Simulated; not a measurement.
# SiC (F-43m): Fe_Si, q = +1

One charge state (+1) of a substitutional impurity in SiC (F-43m), run in a cell of 54 host atoms with 1 Si taken out and 1 Fe put in.

Program: an electronic-structure code. Level of theory: plane-wave PAW DFT, r2SCAN; relaxation and single points of a defect supercell at fixed charge in a uniform background. Results are calculated unless marked as measured.

### Step 1. Set-up

The cell holds 54 atoms: 26 Si, 27 C and 1 Fe. Cell: a = 9.242 Å, b = 9.242 Å, c = 9.242 Å, α = 60.0°, β = 60.0°, γ = 60.0°. It derives from SiC (space group F-43m). Nearest the centre at fractional (0.333, 0.667, 0.667): Fe35 at 0.00 Å, C30 at 1.89 Å, C34 at 1.89 Å, C36 at 1.89 Å, C18 at 1.89 Å, Si25 at 3.08 Å, Si23 at 3.08 Å, Si13 at 3.08 Å. The cell carries charge +1.

Structure file:

```xyz
54
Lattice="0.0000 6.5349 6.5349 6.5349 0.0000 6.5349 6.5349 6.5349 0.0000" Properties=species:S:1:pos:R:3 pbc="T T T"
Si    0.0000    0.0000    0.0000
C     1.0891    1.0891    1.0891
Si    2.1783    2.1783    0.0000
C     3.2674    3.2674    1.0891
Si    4.3566    4.3566    0.0000
C     5.4457    5.4457    1.0891
Si    2.1783    0.0000    2.1783
C     3.2674    1.0891    3.2674
Si    4.3566    2.1783    2.1783
C     5.4457    3.2674    3.2674
Si    6.5349    4.3566    2.1783
C     7.6240    5.4457    3.2674
Si    4.3566    0.0000    4.3566
C     5.4457    1.0891    5.4457
Si    6.5349    2.1783    4.3566
C     7.6240    3.2674    5.4457
Si    8.7132    4.3566    4.3566
C     9.8023    5.4457    5.4457
Si    0.0000    2.1783    2.1783
C     1.0891    3.2674    3.2674
Si    2.1783    4.3566    2.1783
C     3.2674    5.4457    3.2674
Si    4.3566    6.5349    2.1783
C     5.4457    7.6240    3.2674
Si    2.1783    2.1783    4.3566
C     3.2674    3.2674    5.4457
Si    4.3566    4.3566    4.3566
C     5.4457    5.4457    5.4457
Si    6.5349    6.5349    4.3566
C     7.6240    7.6240    5.4457
Si    4.3566    2.1783    6.5349
C     5.4457    3.2674    7.6240
Si    6.5349    4.3566    6.5349
C     7.6240    5.4457    7.6240
Fe    8.7132    6.5349    6.5349
C     9.8023    7.6240    7.6240
Si    0.0000    4.3566    4.3566
C     1.0891    5.4457    5.4457
Si    2.1783    6.5349    4.3566
C     3.2674    7.6240    5.4457
Si    4.3566    8.7132    4.3566
C     5.4457    9.8023    5.4457
Si    2.1783    4.3566    6.5349
C     3.2674    5.4457    7.6240
Si    4.3566    6.5349    6.5349
C     5.4457    7.6240    7.6240
Si    6.5349    8.7132    6.5349
C     7.6240    9.8023    7.6240
Si    4.3566    4.3566    8.7132
C     5.4457    5.4457    9.8023
Si    6.5349    6.5349    8.7132
C     7.6240    7.6240    9.8023
Si    8.7132    8.7132    8.7132
C     9.8023    9.8023    9.8023
```

Known beforehand: the electronic dielectric constant, 7.06, and the static one, 10.43, computed on the host (DFPT, PBEsol, on the r2SCAN cell), and a cell off the functional's own equilibrium shifts the ionic part.

The cell's shortest repeat is 9.2 Å.

The run is spin-polarised, with the moment locked to 1 μB.

### Step 2. Geometry, r2SCAN

Each atom starts 0.05 Å or so off its site in a random direction: a symmetric start keeps its symmetry, and would miss off-centre moves and Jahn–Teller distortions. Forces are taken on a 2×2×2 shifted mesh. The cell holds 1 electron fewer than the neutral one, with a uniform background that keeps it neutral on the whole. The electron count is odd, so at least one spin is unpaired; this run locks the moment at 1 μB.

Contents of qp1_M1.relax/input.yaml:

```yaml
crystal:
  lattice:
    - [0.0, 2.17829624, 2.17829624]
    - [2.17829624, 0.0, 2.17829624]
    - [2.17829624, 2.17829624, 0.0]
  atoms:
    - { symbol: Si, position: [0.0, 0.0, 0.0] }
    - { symbol: C, position: [0.25, 0.25, 0.25] }
  supercell: [3, 3, 3]
  defects: [{ substitution: { at: 34, symbol: Fe } }]
total_charge: 1
basis:
  ecutwfc: 500
  xc_grid: 2
hamiltonian:
  xc: r2scan
  pseudopotentials: { kind: paw, paw: { folder: soft_1 } }
kpoints:
  mp_grid: { grid: [2, 2, 2], shift: [0.5, 0.5, 0.5] }
magnetization:
  spin_polarized: true
  initial_magnetization: 1
  spin_locking: { lock_magnetization: hard }
scf:
  occupations: { method: fixed }
  max_iter: 80
output:
  forces: true
  charged_corrections: { epsilon: 7.06, static_epsilon: 10.43 }
relax:
  f_tol: 0.02
  max_steps: 80
  random_displacement: { amplitude: 0.05, seed: 3698 }
checkpoint:
  write: "../qp1_M1.relax.run"
  compress: false
  write_wavefunctions: true
  write_every: 100000
```

Launch:

```sh
$ dft run input.yaml --threads 4 --pin off --max-ram 7536MiB --backend cpu --events-out ev --progress --plain --runs-dir out
```

Numbers of over 12 decimals in the logs are rounded to 6 here.

What it wrote:

```text
[... repeated set-up lines and file paths are left out, and long positions are rounded to six places ...]
Warning: This run holds its total moment fixed (magnetization.spin_locking.lock_magnetization: hard) and mixes its density by anderson or broyden (scf.mixing.algorithm, typed or taken by auto). [...]
Engine: dft, aarch64-unknown-linux-gnu
Pseudopotentials: kind: paw
Pseudopotential: Si, paw, valence charge 4, recommended cutoff 500 eV (meta_gga), soft_1/Si.paw
Pseudopotential: C, paw, valence charge 4, recommended cutoff 500 eV (meta_gga), soft_1/C.paw
Pseudopotential: Fe, paw, valence charge 16, recommended cutoff 500 eV (meta_gga), soft_1/Fe.paw
Functional definition: r2SCAN
  parameter k0 = 0.174
  parameter k1 = 0.065
  parameter a1 = 4.9479
  exchange = r2scan_x(k0 = k0, k1 = k1, a1 = a1)
  correlation = r2scan_c
Crystal: 54 atoms, lattice volume = 558.142 Å³
Basis set: ecut = 500 eV, 14163 PW (Γ), exchange–correlation on 144×144×144 points (8 copies of the dense FFT grid, shifted against one another)
Bands: 168, of which v1, the nominal top of the filled ones, is band 114 counted from 1 (113 counted from 0)
Symmetry: 1 space group operations
k-points: 4 of 8 (time reversal used)
Non-local potential: Si, projectors of the file, l = 0: 2, l = 1: 2, l = 2: 1
Non-local potential: C, projectors of the file, l = 0: 2, l = 1: 2, l = 2: 1
Non-local potential: Fe, projectors of the file, l = 0: 3, l = 1: 2, l = 2: 3, l = 3: 1
PAW form: soft (Blöchl's): semilocal exchange-correlation on the pseudo side does not see the compensation charge
PAW frozen core: Si, regenerated for the run's functional (the file was generated under x = pbe(κ = 0.804, μ = 0.219515), c = pbe(β = 0.066725))
PAW frozen core: C, regenerated for the run's functional (the file was generated under x = pbe(κ = 0.804, μ = 0.219515), c = pbe(β = 0.066725))
PAW frozen core: Fe, regenerated for the run's functional (the file was generated under x = pbe(κ = 0.804, μ = 0.219515), c = pbe(β = 0.066725))
PAW one-centre angular grid: Si, 302 points (default); XC on 160 Gauss nodes
PAW one-centre angular grid: C, 302 points (default); XC on 219 of its mesh's 2255 points in the sphere
PAW one-centre angular grid: Fe, 590 points (default); XC on 160 Gauss nodes
Initial density: superposition of atomic densities (chi_scale 0.1, normalization cell, long waves kept (reshape's long-wave potential 0.17 eV rms))
Starting moments: Σ|m| = 1 μB on 54 of 54 sites
Initial wavefunctions: pseudopotential atomic-orbital guess
Functional: x = r2scan, c = r2scan; τ floored in thin density (d = 2e-4 eV/Å³)
SCF iter   1: F=—  HF=-27956.794970 eV  |F-HF|=—  |Δ(HF+E_count)|=         —  Δρ=7.99e-2 (↑7.99e-2 ↓7.86e-2)  dr2=1.84e2  dr2_τ=3.51e0  dr2_m=1.59e-2  M=1.000 μB ∫|m|=1.001 μB  β_m=1.20  ethr=3.10e-3  ⟨swp⟩=4.0  Hψ=4597  notcnv=0  defer=408
preconditioner: auto → Resta (q_TF=auto, 2.348 Å⁻¹)  ε∞=4.1  [insulator: Δε(μ)=0.096 eV  Ē_g=13.279 eV  n_scr=112 (ndim 8)  ℏωp=23.3 eV  f_vac=0.000  ε∞_Penn≈4.1]
spin=Collinear: Resta preconditioning applied to the charge; magnetization (m = ρ↑ − ρ↓) channel mixes plain (no charge-response kernel on spin).
SCF iter   2: F=—  HF=-27931.397295 eV  |F-HF|=—  |Δ(HF+E_count)|=    2.54e1  Δρ=7.69e-2 (↑6.09e-2 ↓7.69e-2)  dr2=1.16e2  dr2_τ=4.45e-1  dr2_m=6.33e-1  M=1.000 μB ∫|m|=1.158 μB  β_m=1.20  ethr=3.10e-3  ⟨swp⟩=4.0  Hψ=2446  notcnv=0  defer=408  κ⁻¹=1.0e0(r=1)
SCF iter   3: F=—  HF=-27922.124613 eV  |F-HF|=—  |Δ(HF+E_count)|=    9.27e0  Δρ=4.81e-2 (↑3.87e-2 ↓4.81e-2)  dr2=5.32e1  dr2_τ=1.81e-1  dr2_m=3.08e-1  M=1.000 μB ∫|m|=1.040 μB  β_m=1.20  ethr=3.10e-3  ⟨swp⟩=3.9  Hψ=2436  notcnv=0  defer=409  κ⁻¹=6.2e-2(r=2)
SCF iter   4: F=—  HF=-27916.607319 eV  |F-HF|=—  |Δ(HF+E_count)|=    5.52e0  Δρ=2.22e-2 (↑1.42e-2 ↓2.22e-2)  dr2=4.40e0  dr2_τ=2.53e-2  dr2_m=4.18e-1  M=1.000 μB ∫|m|=1.183 μB  β_m=1.20  ethr=3.10e-3  ⟨swp⟩=3.0  Hψ=2378  notcnv=0  defer=410  κ⁻¹=7.0e-3(r=3)
SCF iter   5: F=—  HF=-27916.724905 eV  |F-HF|=—  |Δ(HF+E_count)|=   1.18e-1  Δρ=1.01e-2 (↑1.00e-2 ↓1.01e-2)  dr2=1.31e0  dr2_τ=8.26e-3  dr2_m=3.36e-3  M=1.000 μB ∫|m|=1.149 μB  β_m=1.20  ethr=1.94e-3  ⟨swp⟩=2.0  Hψ=1893  notcnv=0  defer=408  κ⁻¹=1.0e-3(r=4)
SCF iter   6: F=—  HF=-27917.088919 eV  |F-HF|=—  |Δ(HF+E_count)|=   3.64e-1  Δρ=4.86e-3 (↑4.54e-3 ↓4.86e-3)  dr2=2.61e-1  dr2_τ=2.17e-3  dr2_m=4.42e-3  M=1.000 μB ∫|m|=1.187 μB  β_m=1.20  ethr=5.77e-4  ⟨swp⟩=2.0  Hψ=996  notcnv=0  defer=409  κ⁻¹=4.4e-4(r=5)
SCF iter   7: F=—  HF=-27917.200229 eV  |F-HF|=—  |Δ(HF+E_count)|=   1.11e-1  Δρ=3.76e-3 (↑1.82e-3 ↓3.76e-3)  dr2=7.73e-2  dr2_τ=6.72e-4  dr2_m=8.84e-3  M=1.000 μB ∫|m|=1.306 μB  β_m=1.20  ethr=1.15e-4  ⟨swp⟩=2.6  Hψ=1936  notcnv=0  defer=420  κ⁻¹=1.6e-5(r=6)
SCF iter   8: F=—  HF=-27917.215651 eV  |F-HF|=—  |Δ(HF+E_count)|=   1.54e-2  Δρ=2.79e-3 (↑1.86e-3 ↓2.79e-3)  dr2=4.08e-2  dr2_τ=5.25e-4  dr2_m=3.91e-3  M=1.000 μB ∫|m|=1.349 μB  β_m=1.20  ethr=3.41e-5  ⟨swp⟩=2.5  Hψ=1991  notcnv=0  defer=420  κ⁻¹=1.0e-5(r=7)
SCF iter   9: F=—  HF=-27917.244874 eV  |F-HF|=—  |Δ(HF+E_count)|=   2.92e-2  Δρ=2.40e-3 (↑1.46e-3 ↓2.40e-3)  dr2=2.53e-2  dr2_τ=3.61e-4  dr2_m=2.65e-3  M=1.000 μB ∫|m|=1.401 μB  β_m=1.20  ethr=1.80e-5  ⟨swp⟩=2.9  Hψ=1939  notcnv=0  defer=420  κ⁻¹=3.5e-6(r=8)
SCF iter  10: F=—  HF=-27917.269776 eV  |F-HF|=—  |Δ(HF+E_count)|=   2.49e-2  Δρ=2.09e-3 (↑1.13e-3 ↓2.09e-3)  dr2=1.77e-2  dr2_τ=2.24e-4  dr2_m=2.30e-3  M=1.000 μB ∫|m|=1.454 μB  β_m=1.20  ethr=1.12e-5  ⟨swp⟩=3.0  Hψ=1885  notcnv=0  defer=420  κ⁻¹=1.0e-6(r=8)
SCF iter  11: F=—  HF=-27917.297376 eV  |F-HF|=—  |Δ(HF+E_count)|=   2.76e-2  Δρ=7.63e-4 (↑7.63e-4 ↓7.55e-4)  dr2=4.86e-3  dr2_τ=8.00e-5  dr2_m=1.17e-3  M=1.000 μB ∫|m|=1.557 μB  β_m=1.20  ethr=7.81e-6  ⟨swp⟩=3.4  Hψ=1947  notcnv=0  defer=420  κ⁻¹=2.6e-6(r=8)
SCF iter  12: F=—  HF=-27917.302995 eV  |F-HF|=—  |Δ(HF+E_count)|=   5.62e-3  Δρ=3.81e-4 (↑3.81e-4 ↓3.62e-4)  dr2=8.70e-4  dr2_τ=1.85e-5  dr2_m=1.62e-4  M=1.000 μB ∫|m|=1.580 μB  β_m=1.20  ethr=2.14e-6  ⟨swp⟩=2.0  Hψ=2136  notcnv=0  defer=420  κ⁻¹=6.9e-5(r=8)
SCF iter  13: F=—  HF=-27917.305436 eV  |F-HF|=—  |Δ(HF+E_count)|=   2.44e-3  Δρ=2.87e-4 (↑2.09e-4 ↓2.87e-4)  dr2=3.06e-4  dr2_τ=5.36e-6  dr2_m=1.10e-4  M=1.000 μB ∫|m|=1.606 μB  β_m=1.20  ethr=3.83e-7  ⟨swp⟩=2.0  Hψ=1869  notcnv=0  defer=420  κ⁻¹=1.3e-4(r=8)
SCF iter  14: F=—  HF=-27917.306935 eV  |F-HF|=—  |Δ(HF+E_count)|=   1.50e-3  Δρ=3.49e-4 (↑1.50e-4 ↓3.49e-4)  dr2=2.20e-4  dr2_τ=6.01e-6  dr2_m=1.98e-4  M=1.000 μB ∫|m|=1.629 μB  β_m=1.20  ethr=1.35e-7  ⟨swp⟩=2.0  Hψ=1961  notcnv=0  defer=420  κ⁻¹=1.2e-4(r=8)
[...]
SCF iter   2: F=—  HF=-27919.183789 eV  |F-HF|=—  |Δ(HF+E_count)|=   3.45e-6  Δρ=6.96e-5 (↑6.86e-5 ↓6.96e-5)  dr2=1.18e-4  dr2_τ=2.43e-7  dr2_m=1.53e-7  M=1.000 μB ∫|m|=1.649 μB  β_m=1.20  ethr=1.05e-7  ⟨swp⟩=1.6  Hψ=1481  notcnv=0  defer=417  κ⁻¹=1.0e0(r=1)
SCF iter   3: F=—  HF=-27919.183763 eV  |F-HF|=—  |Δ(HF+E_count)|=   2.63e-5  Δρ=3.79e-5 (↑3.73e-5 ↓3.79e-5)  dr2=3.36e-5  dr2_τ=1.01e-7  dr2_m=1.70e-7  M=1.000 μB ∫|m|=1.649 μB  β_m=1.20  ethr=5.20e-8  ⟨swp⟩=2.2  Hψ=1426  notcnv=0  defer=407  κ⁻¹=3.9e-1(r=2)
SCF iter   4: F=—  HF=-27919.183515 eV  |F-HF|=—  |Δ(HF+E_count)|=   2.48e-4  Δρ=2.95e-5 (↑2.68e-5 ↓2.95e-5)  dr2=1.78e-5  dr2_τ=7.68e-8  dr2_m=5.03e-8  M=1.000 μB ∫|m|=1.649 μB  β_m=1.20  ethr=1.48e-8  ⟨swp⟩=2.0  Hψ=1493  notcnv=0  defer=400  κ⁻¹=2.7e-1(r=3)
SCF iter   5: F=—  HF=-27919.183514 eV  |F-HF|=—  |Δ(HF+E_count)|=   1.11e-6  Δρ=9.30e-6 (↑8.97e-6 ↓9.30e-6)  dr2=1.53e-6  dr2_τ=7.33e-9  dr2_m=1.12e-8  M=1.000 μB ∫|m|=1.649 μB  β_m=1.20  ethr=7.84e-9  ⟨swp⟩=2.0  Hψ=1283  notcnv=0  defer=399  κ⁻¹=5.3e-3(r=4)
SCF iter   6: F=—  HF=-27919.183514 eV  |F-HF|=—  |Δ(HF+E_count)|=   3.62e-7  Δρ=5.31e-6 (↑5.03e-6 ↓5.31e-6)  dr2=3.58e-7  dr2_τ=2.25e-9  dr2_m=1.23e-8  M=1.000 μB ∫|m|=1.649 μB  β_m=1.20  ethr=6.72e-10  ⟨swp⟩=2.0  Hψ=1475  notcnv=0  defer=399  κ⁻¹=2.3e-3(r=5)
SCF iter   7: F=-27919.183515 eV  HF=-27919.183515 eV  |F-HF|=7.89e-8  |Δ(HF+E_count)|=   2.00e-7  Δρ=2.79e-6 (↑2.31e-6 ↓2.79e-6)  dr2=8.40e-8  dr2_τ=6.74e-10  dr2_m=1.73e-9  M=1.000 μB ∫|m|=1.649 μB  ethr=4.41e-11  ⟨swp⟩=4.0  Hψ=3834  notcnv=0
SCF 7 converged in 7 iterations: F = -27919.183515 eV  dr2 = 8.40e-8
relax step   7: F+E_penalty+E_count = -27919.18351468 eV  Δ(F+E_penalty+E_count) = -1.773e-4 eV  max|allowed force component| = 8.790e-3 eV/Å  Δτ_max = 0.0033 Å  (7 SCF iters, accepted)
NSCF: frozen V_eff on 4 k-points
the band table was solved once a step of the walk had ended and its energy, with any forces and stress, was formed, with the checks that follow a solve (7875 applications of the Hamiltonian). They found nothing against the state; [...]
iter 1 solved again at ethr=3.70e-11 eV; its pass at ethr=3.10e-3 eV (dr2=8.40e-8 eV) is discarded
SCF iter   1: F=—  HF=-27919.183515 eV  |F-HF|=—  |Δ(HF+E_count)|=         —  Δρ=2.79e-6 (↑2.31e-6 ↓2.79e-6)  dr2=8.39e-8  dr2_τ=6.74e-10  dr2_m=1.74e-9  M=1.000 μB ∫|m|=1.649 μB  β_m=1.20  ethr=3.70e-11  ⟨swp⟩=1.0  Hψ=3760  notcnv=0
SCF iter   2: F=-27919.183515 eV  HF=-27919.183515 eV  |F-HF|=6.78e-8  |Δ(HF+E_count)|=   3.80e-8  Δρ=2.16e-6 (↑1.75e-6 ↓2.16e-6)  dr2=4.52e-8  dr2_τ=3.46e-10  dr2_m=1.10e-9  M=1.000 μB ∫|m|=1.649 μB  ethr=3.70e-11  ⟨swp⟩=3.0  Hψ=3192  notcnv=0
SCF 8 converged in 2 iterations: F = -27919.183515 eV  dr2 = 4.52e-8
NSCF: frozen V_eff on 4 k-points
the band table was solved once a step of the walk had ended and its energy, with any forces and stress, was formed, with the checks that follow a solve (4976 applications of the Hamiltonian). They found nothing against the state; [...]
SCF converged after 2 iterations
Stability not checked: this state was not tested for a lower state beside it, because the mixer in use, unlike msr1, does not test its closes by its own steps (another_mixer; see scf.mixing.algorithm and scf.lower_state_search)
Magnetization: 1.0000 μB (114.0000 up, 113.0000 down)
Absolute magnetization: 1.6540 μB (∫|ρ↑−ρ↓|, with the PAW one-centre terms)
Spin contamination: 0.0667 ħ² per cell (⟨S²⟩ above its minimum at these occupations)
Per-site moments (μB) at R_I (Å): [(4.721497601733454e-6, 0.777049), (-0.000453337, 0.775704), (1.0700610011392767e-5, 0.776944), [... 51 left out ...]
Free energy (F): -27919.183515 eV
Harris-Foulkes:  -27919.183515 eV  (|F-HF|=6.78e-8)
Internal energy: -27919.183515 eV  (E = F + TS)
E sigma→0 (E₀):  -27919.183515 eV
Fermi energy:    9.874846 (↑ 9.391059, ↓ 9.874846) eV
--- Per-component energies (eV) ---
  E_band       = 307.137927
  E_kinetic    = 3874.939047
  E_local      = -6560.567351  (includes V_loc(G=0)·N_el)
  E_nonlocal   = 1454.441200
  E_hartree    = 2621.828657
  E_xc         = -2777.297961
  E_vxc        = -3266.078044  (∫ρ·V_xc dr)
  E_paw        = -17610.704092  (= ΣΔE_a)
  E_vpaw       = -595.310701  (= ΣTr[D̂ρ^β])
  E_aug_tail   = -0.000780  (compensation charges beyond the density's cutoff)
  E_vtau       = 156.057402  (kinetic-family band-sum trace: ∫τ·v_τ [+ j·A + Jᵃ·Aᵃ] dr)
  E_ewald      = -8918.876607
  E_core_change = -2.945629  (= ΣΔE_core)
  E_smearing   = -0.000000  (= −TS)
  E_closure    = -0.000000  (closes the sum)
  E_deformation_potential = 18.208459  (in the stress; not in F)
  Σ components = -27919.183515   (vs F -27919.183515, Δ=0.00e0)
--- Forces (eV/Å), atoms counted from 1 ---
  atom   1  Si    -0.00116153     0.00249105     0.00089404
  atom   2  C     -0.00018730     0.00002426     0.00055454
  [... 2 atoms left out ...]
  atom   5  Si    -0.00102693     0.00065035    -0.00089088
  [... 7 atoms left out ...]
  atom  13  Si    -0.00216719     0.00292101     0.00028285
  [... 4 atoms left out ...]
  atom  18  C      0.00183956     0.00055803     0.00060915
  [... 4 atoms left out ...]
  atom  23  Si     0.00179887     0.00104904    -0.00115157
  [... 6 atoms left out ...]
  atom  30  C      0.00171036    -0.00098467     0.00091584
  atom  31  Si    -0.00054017     0.00129468    -0.00148327
  [... 2 atoms left out ...]
  atom  34  C     -0.00019341     0.00013773     0.00055661
  atom  35  Fe    -0.00870049     0.00545058    -0.00511437
  atom  36  C     -0.00047550    -0.00159406    -0.00250595
  [... 16 atoms left out ...]
  atom  53  Si    -0.00300665     0.00336857    -0.00134924
  [... 1 atom left out ...]
  max |Σ_I F_I| component: 4.37e-3 eV/Å
--- Charged-cell corrections in eV (Makov–Payne, q = +1.000 e, ε = 10.430) ---
  F (periodic)     = -27919.183515  (uncorrected; the corrections below are reported, never added to it)
  E_corr1          = +0.242156  (monopole, q²α_M/2εL)
  F Makov-Payne    = -27918.941359  (F + E_corr1; no measured alignment; for a localised charge, not one spread in a band: unchecked)
  no potential alignment in this run, which stands beside a crystal: run the host's input off dft write-host-input, and read the two finished runs by dft place-levels (neither reads a slab, a wire or a sheet, whose cell leaves a vacuum)
--- Band table (eV; the first three rows and the last of 8) ---
  k-point 0 ↑: bands = ["-81.7749", "-47.3030", "-46.0916", "-46.0871", [... 160 left out ...] "18.0841", "18.1695", "18.2698", "18.2888"]
  k-point 1 ↑: bands = ["-81.7749", "-47.3030", "-46.0916", "-46.0871", [... 160 left out ...] "18.0223", "18.0418", "18.1184", "18.2015"]
  [... further k-points left out ...]
--- Relaxed structure (7 steps of the walk, 7 accepted, 0 SCFs on fresh bases) ---
  F+E_penalty+E_count = -27919.18351468 eV   max|allowed force component| = 8.790e-3 eV/Å
  atoms:
    - { symbol: Si, position: [-0.000662, 0.000824, -0.000291] }
    - { symbol: C, position: [0.082968, 0.083874, 0.082753] }
    [... 2 atoms left out ...]
    - { symbol: Si, position: [0.000325, 0.003877, 0.664004] }
    [... 7 atoms left out ...]
    - { symbol: Si, position: [0.000874, 0.665426, 0.001656] }
    [... 4 atoms left out ...]
    - { symbol: C, position: [0.083130, 0.751347, 0.747607] }
    [... 4 atoms left out ...]
    - { symbol: Si, position: [0.331213, 0.003036, 0.664248] }
    [... 6 atoms left out ...]
    - { symbol: C, position: [0.417138, 0.417259, 0.750186] }
    - { symbol: Si, position: [0.330922, 0.665076, 0.003006] }
    [... 2 atoms left out ...]
    - { symbol: C, position: [0.414553, 0.751353, 0.416196] }
    - { symbol: Fe, position: [0.333206, 0.667729, 0.666286] }
    - { symbol: C, position: [0.417410, 0.748892, 0.750450] }
    [... 16 atoms left out ...]
    - { symbol: Si, position: [0.669948, 0.665082, 0.663963] }
    [... 1 atom left out ...]
```

Elapsed: 8.2 min, on 4 threads of Arm Neoverse V1, shared host; peak memory 3.4 GiB.

Step by step:

```csv
step,energy less that of the first step (eV),largest force component (eV/Å)
1,0.0000,2.5783
2,-1.4371,0.9929
3,-1.8491,0.3483
4,-1.8714,0.1907
5,-1.8736,0.0647
6,-1.8738,0.0263
7,-1.8739,0.0088
```

The atoms that moved most (Å, from the sites as typed, ahead of the random displacement, the mean shift of all atoms taken out):

```csv
atom,dx,dy,dz,length
Si31,0.010,0.010,-0.028,0.031
Si53,-0.028,0.010,0.010,0.031
Si33,-0.008,-0.008,-0.028,0.030
Si17,-0.027,-0.008,-0.008,0.030
Si21,0.026,-0.009,0.008,0.029
Si5,0.008,-0.009,0.026,0.029
Si25,0.026,0.008,-0.009,0.028
Si47,-0.009,0.008,0.026,0.028
```

The largest force component ends at 0.0088 eV/Å, within the tolerance of 0.02 eV/Å. The energy fell by 1.87 eV, counted from the randomly displaced start.

Neighbours of Fe35 at the end:

```csv
atom,distance (Å)
C36,1.883
C18,1.887
C34,1.887
C30,1.890
Si23,3.080
Si13,3.085
Si51,3.086
Si31,3.089
Si53,3.089
Si5,3.092
Si21,3.092
Si29,3.092
Si25,3.094
Si47,3.094
Si17,3.097
Si33,3.098
```

[end of part 1 of 2]

[Logs are printed without paths, hosts, clocks, repeated set-up lines and the standing remarks that a program may print on its own settings, such as how far it seeks lower states.]

[Hosts, paths, dates, database ids (printed as entryN), source tags and the programs' standing remarks are cut or masked in the printed files.]

[A defect's name tells the site on which it was built; relaxed atoms can leave that site.]

[For some hosts the program warned that the k-mesh of the response run may be too coarse for force constants and the static dielectric constant; such warnings are not shown here.]
